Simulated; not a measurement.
# What other settings do to the phonons of Li2O (Fm-3m), part 2 of 3

Wanted: the effect of changed and faulty phonon settings on Li2O (Fm-3m).

DFT r2SCAN, scalar-relativistic, plane waves, PAW; PAW set soft_1.

So far, highest frequency on the path or at a solved wavevector (cm⁻¹): step 3 (the dispersion) 746.

**4. Test: SCF threshold 1e-05 eV**

The change under test: SCF threshold 1e-05 eV. Left out, the threshold of a response run is 1e-10 eV or tighter, since second derivatives need a tighter ground state than energies do; the typed value is looser. Against the base run the input also has a 2×2×2 q mesh, its own field response in place of the typed tensors and a cap on SCF iterations.

Input file input.yaml:

```yaml
crystal:
  lattice:
    - [0.0, 2.2853788618, 2.2853788618]
    - [2.2853788618, 0.0, 2.2853788618]
    - [2.2853788618, 2.2853788618, 0.0]
  atoms:
    - { symbol: Li, position: [0.25, 0.25, 0.25] }
    - { symbol: Li, position: [0.75, 0.75, 0.75] }
    - { symbol: O, position: [0.0, 0.0, 0.0] }
kpoints:
  mp_grid: { grid: [8, 8, 8] }
hamiltonian:
  xc: r2scan
  pseudopotentials: { kind: paw, paw: { folder: soft_1 } }
scf:
  occupations: { method: fixed }
  max_iter: 100
  convergence: { dr2_threshold: 1.0e-05 }
output:
  eigenvalues: true
phonons:
  method: dfpt
  dielectric: true
  rigid_motions: translations
  qmesh: [2, 2, 2]
  temperatures: { t_max: 1000, t_step: 50 }
  qpath:
    path:
      - [[0.0, 0.0, 0.0], [0.5, 0.0, 0.5], [0.625, 0.25, 0.625]]
      - [[0.375, 0.375, 0.75], [0.0, 0.0, 0.0], [0.5, 0.5, 0.5], [0.5, 0.25, 0.75], [0.5, 0.0, 0.5]]
    npoints: 10
```

Started as:

```bash
$ dft run input.yaml --threads 4 --pin off --max-ram 10240MiB --backend cpu --events-out ev --progress --plain --runs-dir out
```

Numbers of over 12 decimals in the logs are rounded to 6 here.

The program printed:

```text
[...]
Crystal: 3 atoms, lattice volume = 23.873 Å³
Basis set: ecut = 500 eV, 609 PW (Γ), exchange–correlation on 240×240×240 points (1000 copies of the dense FFT grid, shifted against one another)
Bands: 10, of which v1, the nominal top of the filled ones, is band 6 counted from 1 (5 counted from 0)
Symmetry: 48 space group operations
k-points: 95 of 512 (irreducible under 4 space group operations, time reversal used)
[...]
SCF iter   1: F=—  HF=-981.667524 eV  |F-HF|=—  |Δ(HF+E_count)|=         —  Δρ=5.39e-2  dr2=5.28e-1  dr2_τ=7.50e-2  ethr=3.10e-3  ⟨swp⟩=4.0  Hψ=5097  notcnv=0  defer=145
[...]
SCF iter   6: F=-982.200632 eV  HF=-982.200632 eV  |F-HF|=5.66e-9  |Δ(HF+E_count)|=   2.73e-6  Δρ=1.65e-5  dr2=3.71e-8  dr2_τ=6.20e-9  ethr=8.33e-8  ⟨swp⟩=9.0  Hψ=6430  notcnv=0
SCF 1 converged in 6 iterations: F = -982.200632 eV  dr2 = 3.71e-8
  Residual-converged pass: ⟨swp⟩=1.0  Hψ=1330  notcnv=0  max |occ|·‖R‖ = 6.9e-9 eV (tolerance 1.0e-8 eV)  dr2=3.71e-8  dr2_τ=6.20e-9  dr2_onsite=2.12e-8  max |Δocc| = 0.0e0
[...]
SCF converged after 6 iterations
Free energy (F): -982.200632 eV
[...]
Internal energy: -982.200632 eV  (E = F + TS)
E sigma→0 (E₀):  -982.200632 eV
Fermi energy:    2.691969 eV
[...]
--- Band table (eV; the first three rows and the last of 95) ---
[...]
ASR residual: 1.576e-2 → 0.000e0 eV/Å²; symmetrization residual: 6.278e-8 eV/Å²
  ASR residual per site (eV/Å²): 2.12e-3 2.12e-3 1.58e-2
  Γ frequencies (cm⁻¹): 0.00 0.00 0.00 461.04 461.04 461.04 547.04 547.04 547.04
  ε∞ (high-frequency dielectric tensor):
        2.732591    -0.000000     0.000000
        0.000000     2.732591     0.000000
        0.000000     0.000000     2.732591
  ε⁰ (static dielectric tensor: ions relaxed, cell fixed):
        6.933538    -0.000000    -0.000000
       -0.000000     6.933538    -0.000000
       -0.000000    -0.000000     6.933538
  ε⁰ − ε∞ (ionic part):
        4.200947    -0.000000    -0.000000
       -0.000000     4.200947    -0.000000
       -0.000000    -0.000000     4.200947
[...]
Born effective charges Z* (e; rows j = field, columns β = displacement):
    site 0:
         0.89718    0.00000    0.00000
        -0.00000    0.89718    0.00000
         0.00000   -0.00000    0.89718
    site 1:
         0.89718    0.00000    0.00000
        -0.00000    0.89718   -0.00000
         0.00000   -0.00000    0.89718
    site 2:
        -1.79436   -0.00000   -0.00000
         0.00000   -1.79436    0.00000
        -0.00000    0.00000   -1.79436
  Z* charge neutrality: 7.350e-3 e pre-enforcement
[...]
optical modes at Γ without the LO–TO term, one row a degenerate level:
      ω (cm⁻¹)  modes    IR ((D/Å)²/amu)
        461.04      3            29.9837
        547.04      3             0.0000
  optical modes at Γ + LO–TO along q̂ = [1.0000, 0.0000, 0.0000]:
      ω (cm⁻¹)  modes    IR ((D/Å)²/amu)
        461.04      2            19.9891
        547.04      3             0.0000
        734.39      1             9.9946
  optical modes at Γ + LO–TO along q̂ = [0.0000, 1.0000, 0.0000]:
      ω (cm⁻¹)  modes    IR ((D/Å)²/amu)
        461.04      2            19.9891
        547.04      3             0.0000
        734.39      1             9.9946
  optical modes at Γ + LO–TO along q̂ = [0.0000, 0.0000, 1.0000]:
      ω (cm⁻¹)  modes    IR ((D/Å)²/amu)
        461.04      2            19.9891
        547.04      3             0.0000
        734.39      1             9.9946
--- Phonons (arbitrary-q DFPT): 3 irreducible q on the 2×2×2 mesh ---
[...]
interpolated dispersion: 63 rows × 9 modes
[...]
```

Run time: 42 s. Hardware: 4 threads of Arm Neoverse V1, shared host; peak memory 4 GiB; 2.7 min of CPU time.

Numbers from this step:

```yaml
sum_rule_residual_before_enforcement: 0.01576 eV/Å²
miss_of_the_charge_sum_rule: 0.007350 e
mean_frequency: 445.9 cm⁻¹
mean_high_frequency_dielectric_constant: 2.733
largest_born_charge_third_of_the_trace: -1.794 e
mean_static_dielectric_constant: 6.933
top_of_the_zone_centre_spectrum_with_the_field: 734.4 cm⁻¹
lowest_mode_on_the_q_mesh_acoustic_modes_at_gamma_apart: 249.3 cm⁻¹
```

Frequencies (cm⁻¹) solved at each irreducible wavevector; negative means imaginary. Frequencies by wavevector, by row:

```csv
q in reciprocal lattice units,star,mode 1,mode 2,mode 3,mode 4,mode 5,mode 6,mode 7,mode 8,mode 9
0 0 0,1,0,0,0,461,461,461,547,547,547
0 0 -0.5,4,287.1,287.1,421,467.4,467.4,488.2,488.2,586,586.6
0 -0.5 -0.5,3,249.3,292.2,292.2,379.5,379.5,482.1,602.6,602.6,745.7
```

Without the LO-TO term. Patterns of degenerate modes are one choice out of their space. Modes at Γ, with each element's share of the kinetic energy:

```csv
mode,frequency (cm⁻¹),symmetry,Li %,O %
1,0.0,acoustic,46,54
2,0.0,acoustic,46,54
3,0.0,acoustic,46,54
4,461.0,T1u,54,46
5,461.0,T1u,54,46
6,461.0,T1u,54,46
7,547.0,T2g,100,0
8,547.0,T2g,100,0
9,547.0,T2g,100,0
```

With SCF threshold 1e-05 eV the modes at Γ move by less than 0.1 cm⁻¹. The program converged the ground state far past the typed threshold, as a response run does, so the frequencies hardly move; the sum-rule residuals can still show it.

**5. Test: shifted k mesh**

The change under test: shifted k mesh. A shifted mesh samples other points and can lower the symmetry. Against the base run the input also has a 2×2×2 q mesh and its own field response in place of the typed tensors.

Edit input.yaml of step 4 so:

```diff
@@ -10,3 +10,3 @@
 kpoints:
-  mp_grid: { grid: [8, 8, 8] }
+  mp_grid: { grid: [8, 8, 8], shift: [0.5, 0.5, 0.5] }
 hamiltonian:
@@ -16,4 +16,2 @@
   occupations: { method: fixed }
-  max_iter: 100
-  convergence: { dr2_threshold: 1.0e-05 }
 output:
```

The program printed:

```text
Warning: crystal.symmetry: narrowed to the stabiliser of the k-point mesh — unitary ops 48 → 12; excluded 36 operations that carry a point of the 8×8×8 mesh (shift [0.5, 0.5, 0.5]) off the mesh (the run samples exactly the mesh kpoints.mp_grid names, as under crystal.symmetry.detect: false, and its converged state has the mesh's symmetry, not the crystal's; ε∞, the Born charges and the force constants of a linear response (`dielectric:` by the response, `phonons.method: dfpt`) are averaged over those of the crystal's operations that the state keeps within a tolerance, where `mesh_tensors`, `unaveraged_element` or `gamma_mean_max_change_ev_ang2` stands beside them; [rest of the remark cut]
[...]
Crystal: 3 atoms, lattice volume = 23.873 Å³
Basis set: ecut = 500 eV, 609 PW (Γ), exchange–correlation on 240×240×240 points (1000 copies of the dense FFT grid, shifted against one another)
Bands: 10, of which v1, the nominal top of the filled ones, is band 6 counted from 1 (5 counted from 0)
Symmetry: 12 space group operations
k-points: 144 of 512 (irreducible under 2 space group operations, time reversal used)
[...]
SCF iter   1: F=—  HF=-981.667521 eV  |F-HF|=—  |Δ(HF+E_count)|=         —  Δρ=5.39e-2  dr2=5.28e-1  dr2_τ=7.50e-2  ethr=3.10e-3  ⟨swp⟩=4.0  Hψ=7694  notcnv=0  defer=237
[...]
SCF iter   8: F=-982.200631 eV  HF=-982.200631 eV  |F-HF|=4.09e-12  |Δ(HF+E_count)|=  1.50e-10  Δρ=2.61e-7  dr2=1.09e-11  dr2_τ=9.48e-13  ethr=1.00e-12  ⟨swp⟩=5.8  Hψ=6939  notcnv=0
SCF 1 converged in 8 iterations: F = -982.200631 eV  dr2 = 1.09e-11
[...]
SCF converged after 8 iterations
Free energy (F): -982.200631 eV
[...]
Internal energy: -982.200631 eV  (E = F + TS)
E sigma→0 (E₀):  -982.200631 eV
Fermi energy:    2.672450 eV
[...]
--- Band table (eV; the first three rows and the last of 144) ---
[...]
ASR residual: 1.648e-4 → 0.000e0 eV/Å²; symmetrization residual: 3.988e-7 eV/Å²
  The mean over the crystal's operations that its state keeps, some of which do not keep the k mesh, moved the zone centre's force constants by up to 2.903e-5 eV/Å²
  ASR residual per site (eV/Å²): 3.59e-6 3.59e-6 1.65e-4
  Γ frequencies (cm⁻¹): 0.00 0.00 0.00 461.03 461.03 461.03 547.04 547.04 547.04
  ε∞ (high-frequency dielectric tensor):
        2.734510     0.000000    -0.000000
       -0.000000     2.734510    -0.000000
        0.000000     0.000000     2.734510
  ε⁰ (static dielectric tensor: ions relaxed, cell fixed):
        6.947694     0.000000    -0.000000
        0.000000     6.947694    -0.000000
       -0.000000    -0.000000     6.947694
  ε⁰ − ε∞ (ionic part):
        4.213184     0.000000    -0.000000
        0.000000     4.213184    -0.000000
       -0.000000    -0.000000     4.213184
[...]
Born effective charges Z* (e; rows j = field, columns β = displacement):
    site 0:
         0.89848    0.00000   -0.00000
         0.00000    0.89848   -0.00000
         0.00000   -0.00000    0.89848
    site 1:
         0.89848    0.00000   -0.00000
         0.00000    0.89848   -0.00000
         0.00000   -0.00000    0.89848
    site 2:
        -1.79695   -0.00000    0.00000
        -0.00000   -1.79695    0.00000
        -0.00000    0.00000   -1.79695
  Z* charge neutrality: 3.899e-5 e pre-enforcement
  The run's tensors are means over 48 operations of the crystal, some of which do not keep the k mesh of the solve. As solved, Z* differ by up to 3.111e-7 e, and ε∞ is:
        2.734510     0.000003     0.000003
        0.000003     2.734510     0.000003
        0.000003     0.000003     2.734510
[...]
optical modes at Γ without the LO–TO term, one row a degenerate level:
      ω (cm⁻¹)  modes    IR ((D/Å)²/amu)
        461.03      3            30.0705
        547.04      3             0.0000
  optical modes at Γ + LO–TO along q̂ = [1.0000, 0.0000, 0.0000]:
      ω (cm⁻¹)  modes    IR ((D/Å)²/amu)
        461.03      2            20.0470
        547.04      3             0.0000
        734.87      1            10.0235
  optical modes at Γ + LO–TO along q̂ = [0.0000, 1.0000, 0.0000]:
      ω (cm⁻¹)  modes    IR ((D/Å)²/amu)
        461.03      2            20.0470
        547.04      3             0.0000
        734.87      1            10.0235
  optical modes at Γ + LO–TO along q̂ = [0.0000, 0.0000, 1.0000]:
      ω (cm⁻¹)  modes    IR ((D/Å)²/amu)
        461.03      2            20.0470
        547.04      3             0.0000
        734.87      1            10.0235
--- Phonons (arbitrary-q DFPT): 4 irreducible q on the 2×2×2 mesh ---
[...]
interpolated dispersion: 63 rows × 9 modes
[...]
```

Wall time 78 s (4 threads); peak memory 4.1 GiB; 5 min of CPU time.

This step gave:

* gap on the k-mesh: 5.953 eV
* sum-rule residual before enforcement: 1.65e-4 eV/Å²
* miss of the charge sum rule: 3.90e-5 e
* mean high-frequency dielectric constant: 2.735
* largest Born charge (third of the trace): -1.797 e
* mean static dielectric constant: 6.948
* top of the zone-centre spectrum with the field: 734.9 cm⁻¹

Frequencies (cm⁻¹) solved at each irreducible wavevector; negative means imaginary. Frequencies by wavevector, by row:

```csv
q in reciprocal lattice units,star,mode 1,mode 2,mode 3,mode 4,mode 5,mode 6,mode 7,mode 8,mode 9
0 0 0,1,0,0,0,461,461,461,547,547,547
0 0 -0.5,3,287.1,287.1,421,467.3,467.3,488.2,488.2,586,586.6
0 -0.5 -0.5,3,249.3,292.2,292.2,379.5,379.5,482.1,602.6,602.6,745.7
-0.5 -0.5 -0.5,1,287.1,287.1,421,467.3,467.3,488.2,488.2,586,586.6
```

Without the LO-TO term. Patterns of degenerate modes are one choice out of their space. Modes at Γ, with each element's share of the kinetic energy:

```csv
mode,frequency (cm⁻¹),symmetry,Li %,O %
1,0.0,acoustic,46,54
2,0.0,acoustic,46,54
3,0.0,acoustic,46,54
4,461.0,T1u,54,46
5,461.0,T1u,54,46
6,461.0,T1u,54,46
7,547.0,T2g,100,0
8,547.0,T2g,100,0
9,547.0,T2g,100,0
```

With shifted k mesh the modes at Γ move by less than 0.1 cm⁻¹.

**6. Test: first element's mass doubled**

The change under test: first element's mass doubled. Force constants stay, and frequencies scale with the masses. Against the base run the input also has a 2×2×2 q mesh and no typed dielectric and Born tensors.

Edit input.yaml of step 5 so:

```diff
@@ -10,3 +10,3 @@
 kpoints:
-  mp_grid: { grid: [8, 8, 8], shift: [0.5, 0.5, 0.5] }
+  mp_grid: { grid: [8, 8, 8] }
 hamiltonian:
@@ -20,4 +20,2 @@
   method: dfpt
-  dielectric: true
-  rigid_motions: translations
   qmesh: [2, 2, 2]
@@ -29 +27,2 @@
     npoints: 10
+  masses: [{ species: Li, mass: 13.88 }]
```

The program printed:

```text
[...]
Crystal: 3 atoms, lattice volume = 23.873 Å³
Basis set: ecut = 500 eV, 609 PW (Γ), exchange–correlation on 240×240×240 points (1000 copies of the dense FFT grid, shifted against one another)
Bands: 10, of which v1, the nominal top of the filled ones, is band 6 counted from 1 (5 counted from 0)
Symmetry: 48 space group operations
k-points: 95 of 512 (irreducible under 4 space group operations, time reversal used)
[...]
SCF iter   1: F=—  HF=-981.667524 eV  |F-HF|=—  |Δ(HF+E_count)|=         —  Δρ=5.39e-2  dr2=5.28e-1  dr2_τ=7.50e-2  ethr=3.10e-3  ⟨swp⟩=4.0  Hψ=5097  notcnv=0  defer=145
[...]
SCF iter   9: F=-982.200632 eV  HF=-982.200632 eV  |F-HF|=1.14e-13  |Δ(HF+E_count)|=  1.36e-12  Δρ=1.03e-8  dr2=2.65e-14  dr2_τ=9.07e-16  ethr=1.00e-12  ⟨swp⟩=4.8  Hψ=4016  notcnv=0
[...]
SCF 1 converged in 9 iterations: F = -982.200632 eV  dr2 = 2.65e-14
[...]
Basis set: ecut = 500 eV, 609 PW (Γ), exchange–correlation on 96×96×96 points (64 copies of the dense FFT grid, shifted against one another)
k-points: 59 of 512 (irreducible under 8 space group operations, time reversal used)
[...]
iter 1 solved again at ethr=6.86e-8 eV; its pass at ethr=3.10e-3 eV (dr2=8.23e-6 eV) is discarded
SCF iter   1: F=—  HF=-982.200625 eV  |F-HF|=—  |Δ(HF+E_count)|=         —  Δρ=6.77e-7  dr2=6.51e-11  dr2_τ=7.05e-12  ethr=6.86e-8  ⟨swp⟩=2.0  Hψ=4305  notcnv=0  defer=94
eigensolver tolerance schedule: the retry pair's looser diagonalisation over-reported the residual by 126416.80 of it (diagonalisation noise at an unbounded share of the residual, at the tolerance the schedule requests for it); recorded, not acted on — ethr = c·dr2/N_el stays at c = 1.0e-1
[...]
SCF iter   2: F=—  HF=-982.200625 eV  |F-HF|=—  |Δ(HF+E_count)|=   2.99e-7  Δρ=4.45e-7  dr2=3.69e-11  dr2_τ=6.53e-12  ethr=1.00e-12  ⟨swp⟩=4.7  Hψ=2224  notcnv=0
SCF iter   3: F=-982.200625 eV  HF=-982.200625 eV  |F-HF|=1.82e-12  |Δ(HF+E_count)|=  8.98e-12  Δρ=1.03e-7  dr2=1.19e-12  dr2_τ=1.92e-13  ethr=1.00e-12  ⟨swp⟩=1.0  Hψ=1416  notcnv=0
SCF 2 converged in 3 iterations: F = -982.200625 eV  dr2 = 1.19e-12
[...]
SCF converged after 9 iterations
Free energy (F): -982.200632 eV
[...]
Internal energy: -982.200632 eV  (E = F + TS)
E sigma→0 (E₀):  -982.200632 eV
Fermi energy:    2.691774 eV
[...]
--- Band table (eV; the first three rows and the last of 95) ---
[...]
ASR residual: 1.906e-5 → 0.000e0 eV/Å²; symmetrization residual: 4.030e-6 eV/Å²
  ASR residual per site (eV/Å²): 5.71e-6 5.71e-6 1.91e-5
  Γ frequencies (cm⁻¹): 0.00 0.00 0.00 386.82 386.82 386.82 394.52 394.52 394.52
  Unit cell's response to a homogeneous field, on a k mesh of 8×8×8: 1 representative field direction (Σ response iterations 6)
  ε∞ (high-frequency dielectric tensor):
        2.734574    -0.000000    -0.000000
        0.000000     2.734574    -0.000000
       -0.000000    -0.000000     2.734574
  ε⁰ (static dielectric tensor): not given — the deck does not say what the cell's rigid motions are, and on a molecule in a box or a wire the rigid rotations would enter the sum over the modes at Γ. For a crystal or a slab, whose only rigid motions are the translations, set phonons.rigid_motions: translations.
  Born effective charges Z* (e; rows j = field, columns β = displacement):
    site 0:
         0.89851    0.00000    0.00000
        -0.00000    0.89851    0.00000
         0.00000   -0.00000    0.89851
    site 1:
         0.89851    0.00000    0.00000
        -0.00000    0.89851    0.00000
         0.00000   -0.00000    0.89851
    site 2:
        -1.79702   -0.00000   -0.00000
         0.00000   -1.79702   -0.00000
         0.00000    0.00000   -1.79702
  Z* charge neutrality: 5.029e-4 e pre-enforcement
[...]
optical modes at Γ without the LO–TO term, one row a degenerate level:
      ω (cm⁻¹)  modes    IR ((D/Å)²/amu)
        386.82      3             0.0000
        394.52      3            22.0215
  optical modes at Γ + LO–TO along q̂ = [1.0000, 0.0000, 0.0000]:
      ω (cm⁻¹)  modes    IR ((D/Å)²/amu)
        386.82      3             0.0000
        394.52      2            14.6810
        628.86      1             7.3405
  optical modes at Γ + LO–TO along q̂ = [0.0000, 1.0000, 0.0000]:
      ω (cm⁻¹)  modes    IR ((D/Å)²/amu)
        386.82      3             0.0000
        394.52      2            14.6810
        628.86      1             7.3405
  optical modes at Γ + LO–TO along q̂ = [0.0000, 0.0000, 1.0000]:
      ω (cm⁻¹)  modes    IR ((D/Å)²/amu)
        386.82      3             0.0000
        394.52      2            14.6810
        628.86      1             7.3405
--- Phonons (arbitrary-q DFPT): 3 irreducible q on the 2×2×2 mesh ---
[...]
interpolated dispersion: 63 rows × 9 modes
[...]
```

The job ended after 41 s (4 threads; peak memory 4 GiB; 2.6 min of CPU time).

This step gave:

```yaml
gap_on_the_k_mesh: 5.772 eV
sum_rule_residual_before_enforcement: 1.91e-5 eV/Å²
miss_of_the_charge_sum_rule: 5.03e-4 e
highest_frequency_on_the_path_or_at_a_solved_wavevector: 628.9 cm⁻¹
mean_frequency: 353.3 cm⁻¹
highest_optical_mode_at_the_zone_centre_no_lo_to_term: 394.5 cm⁻¹
lowest_optical_zone_centre_mode: 386.8 cm⁻¹
top_of_the_zone_centre_spectrum_with_the_field: 628.9 cm⁻¹
lowest_mode_on_the_q_mesh_acoustic_modes_at_gamma_apart: 176.3 cm⁻¹
```

Frequencies (cm⁻¹) solved at each irreducible wavevector; negative means imaginary. Frequencies by wavevector, by row:

```csv
q in reciprocal lattice units,star,mode 1,mode 2,mode 3,mode 4,mode 5,mode 6,mode 7,mode 8,mode 9
0 0 0,1,0,0,0,386.8,386.8,386.8,394.5,394.5,394.5
0 0 -0.5,4,255.3,255.3,330.5,330.5,333.2,388.1,388.1,414.4,524
0 -0.5 -0.5,3,176.3,206.6,206.6,379.1,379.1,426.6,426.6,482.1,527.3
```

With first element's mass doubled the lowest optical mode at Γ goes from 461.0 to 386.8 cm⁻¹ and the highest from 547.0 to 394.5 cm⁻¹.

[end of part 2 of 3]

[Logs are printed without paths, hosts, clocks, repeated set-up lines and the standing remarks that a program may print on its own settings, such as how far it seeks lower states.]

[Hosts, paths, dates, database ids (printed as entryN), source tags and the programs' standing remarks are cut or masked in the printed files.]
